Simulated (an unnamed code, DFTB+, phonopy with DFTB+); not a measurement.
# La3Al (Pm-3m): a ladder of cost for phonons, part 3 of 3

Aim: how near do cheap force models come to DFT for the phonons of La3Al (Pm-3m)?

unnamed code; DFT PBEsol, scalar-relativistic, plane waves, PAW (first level; the others are named where they enter).

So far, highest frequency (cm⁻¹): step 5 (linear response in the unnamed code, PBEsol) 189; step 7 (from forces to phonons, DFTB+ GFN1-xTB) 357; step 11 (from forces to phonons, DFTB+ GFN1-xTB (own cell)) 322.

## (13) Relaxing the cell, DFTB+ GFN2-xTB

A level has its own equilibrium cell, which is sought here; levels that aren't relaxed below take the first one's cell. Extended tight binding keeps a minimal basis and fitted matrix elements, to save cost against DFT; its parameters were fitted to molecules.

This step: GFN2-xTB tight binding, periodic (DFTB+ 25.1).

relax.py

```python
import os
import numpy as np
from ase.io import read, write
from ase.units import Rydberg
from ase.calculators.dftb import Dftb
from ase.constraints import FixSymmetry
from ase.optimize import BFGS
from ase.filters import FrechetCellFilter

def calculator(label):
    return Dftb(label=label, directory=label, kpts={'size': (8, 8, 8), 'gamma': True}, Hamiltonian_='xTB', Hamiltonian_Method='GFN2-xTB', Hamiltonian_SCCTolerance=1e-8, Hamiltonian_MaxSCCIterations=200, Hamiltonian_Filling='Fermi { Temperature [K] = 1160 }', Hamiltonian_Mixer='Broyden { MixingParameter = 0.1 }')

atoms = read('POSCAR')
atoms.set_constraint(FixSymmetry(atoms))
atoms.calc = calculator('relax')
opt = BFGS(FrechetCellFilter(atoms), trajectory='relax.traj')
if not opt.run(fmax=0.002, steps=60):
    raise RuntimeError('relaxation not converged')
print('cell', atoms.cell.cellpar().round(4), 'volume per atom', round(atoms.get_volume() / len(atoms), 4))
atoms.set_constraint()
if not os.environ.get('OMPI_COMM_WORLD_RANK', '0').strip('0'):
    write('POSCAR_relaxed', atoms, format='vasp', direct=True, parallel=False)
```

POSCAR

```
La Al
 1.0000000000000000
     4.8841493290409268    0.0000000000000000    0.0000000000000000
     0.0000000000000000    4.8841493290409268    0.0000000000000000
     0.0000000000000000    0.0000000000000000    4.8841493290409268
 La  Al 
   3   1
Direct
  0.0000000000000000  0.5000000000000000  0.5000000000000000
  0.5000000000000000  0.5000000000000000  0.0000000000000000
  0.5000000000000000  0.0000000000000000  0.5000000000000000
 -0.0000000000000000 -0.0000000000000000 -0.0000000000000000
```

Command:

```console
$ OMP_NUM_THREADS=2 python relax.py
```

The program printed:

```text

```

The run was cut off at its time limit.

The time allotted to this level ran out, so this level gives no phonons.

## (14) Forces on displaced supercells: too few charge iterations

One setting is spoiled on purpose, to see what the program and the frequencies make of it.

This step: GFN1-xTB tight binding, periodic (DFTB+ 25.1).

forces.py

```python
import os
import numpy as np
from ase.io import read, write
from ase.units import Rydberg
from ase.calculators.dftb import Dftb
from glob import glob

def calculator(label):
    return Dftb(label=label, directory=label, kpts={'size': (4, 4, 4), 'gamma': True}, Hamiltonian_='xTB', Hamiltonian_Method='GFN1-xTB', Hamiltonian_SCCTolerance=1e-8, Hamiltonian_MaxSCCIterations=5, Hamiltonian_Filling='Fermi { Temperature [K] = 1160 }', Hamiltonian_Mixer='Broyden { MixingParameter = 0.1 }')

forces = []
for name in sorted(glob('POSCAR-*')):
    atoms = read(name, format='vasp')
    atoms.calc = calculator(name.replace('POSCAR', 'disp'))
    forces.append(atoms.get_forces())
    print(name, 'energy', round(atoms.get_potential_energy(), 6), 'eV  largest force', round(float(abs(forces[-1]).max()), 5), 'eV/A', flush=True)
np.save('forces.npy', np.array(forces))
```

POSCAR is that of step 13.

displace.py

```python
import phonopy
from phonopy.interface.calculator import read_crystal_structure, write_supercells_with_displacements
cell, info = read_crystal_structure('POSCAR', interface_mode='vasp')
ph = phonopy.Phonopy(cell, supercell_matrix=[2, 2, 2], primitive_matrix='P')
ph.generate_displacements(distance=0.03)
write_supercells_with_displacements('vasp', ph.supercell, ph.supercells_with_displacements)
ph.save('phonopy_disp.yaml')
print(len(ph.supercells_with_displacements), 'displaced supercells of', len(ph.supercell), 'atoms')
```

Command:

```console
$ python displace.py
$ OMP_NUM_THREADS=2 python forces.py
```

The program printed:

```text
Note: The following floating-point exceptions are signalling: IEEE_INVALID_FLAG IEEE_DIVIDE_BY_ZERO IEEE_OVERFLOW_FLAG IEEE_UNDERFLOW_FLAG IEEE_DENORMAL
ERROR STOP
ase.calculators.calculator.CalculationFailed: Calculator "dftb" failed with command "dftb+ > disp-001.out" failed in <dir> with error code 1
```

The run ended with an error: “ase.calculators.calculator.CalculationFailed”.

The fault: too few charge iterations.

## (15) The ladder

Results and cost are set side by side.

No LO-TO term in any row. Ladder, by row:

```csv
level,volume (Å³/atom),highest (cm⁻¹),mean of the real modes (cm⁻¹),"deepest imaginary point, path included (cm⁻¹; 0: none)",zero-point energy (eV/cell),CPU time (s)
unnamed-code PBEsol,29.13,189.4,87.9,0,0.06537,573.9
DFTB+ GFN1-xTB,29.13,356.8,127.1,0,0.09465,-
DFTB+ GFN1-xTB (own cell),27.67,322.2,112.5,0,0.08367,-
```

The highest mode spans 189.4 to 356.8 cm⁻¹ over the rows.

## (16) Results

```
space group after relaxation                                                     : Pm-3m
volume per atom                                                                  : 29.1 Å³
highest optical zone-centre mode (no LO-TO term) (first level)                   : 156.4 cm⁻¹
lowest mode on the q mesh (acoustic ones at the zone centre apart) (first level) : 22.3 cm⁻¹
zero-point energy per atom (first level)                                         : 16.3 meV
heat capacity at 300 K (first level)                                             : 24.5 J/(mol atoms K)
highest frequency, unnamed-code PBEsol                                                 : 189.4 cm⁻¹
highest frequency, DFTB+ GFN1-xTB                                                : 356.8 cm⁻¹
highest frequency, DFTB+ GFN1-xTB (own cell)                                     : 322.2 cm⁻¹
```

What this shows: In the first level's cell, DFTB+ GFN1-xTB misses unnamed-code PBEsol by 44 % of its highest frequency (root mean square). Each in its own relaxed cell, DFTB+ GFN1-xTB misses unnamed-code PBEsol by 36 % of its highest frequency (root mean square). With unnamed-code PBEsol, La3Al is stable on the wavevectors solved, and its spectrum reaches 189 cm⁻¹. Where modes are paired by rank, a crossing of modes can hide larger changes than these shares show. No phonons were obtained from DFTB+ GFN2-xTB. Fitted and semiempirical models are trusted only near the systems that they were fitted to. These are harmonic frequencies at zero temperature: anharmonic shifts and linewidths and thermal expansion are left out. Spin-orbit coupling is left out, which can matter for the heavy elements here. In a metal the frequencies hang on the k mesh and the smearing, most of all near Kohn anomalies. The structure comes from a database and need not be the phase that is stable at ambient conditions.

[Host names and launcher messages were left out of these logs when they were recorded.]

[Logs are printed without paths, hosts, clocks, repeated set-up lines and the standing remarks that a program may print on its own settings, such as how far it seeks lower states.]

[Hosts, paths, dates, database ids (printed as entryN), source tags and the programs' standing remarks are cut or masked in the printed files.]
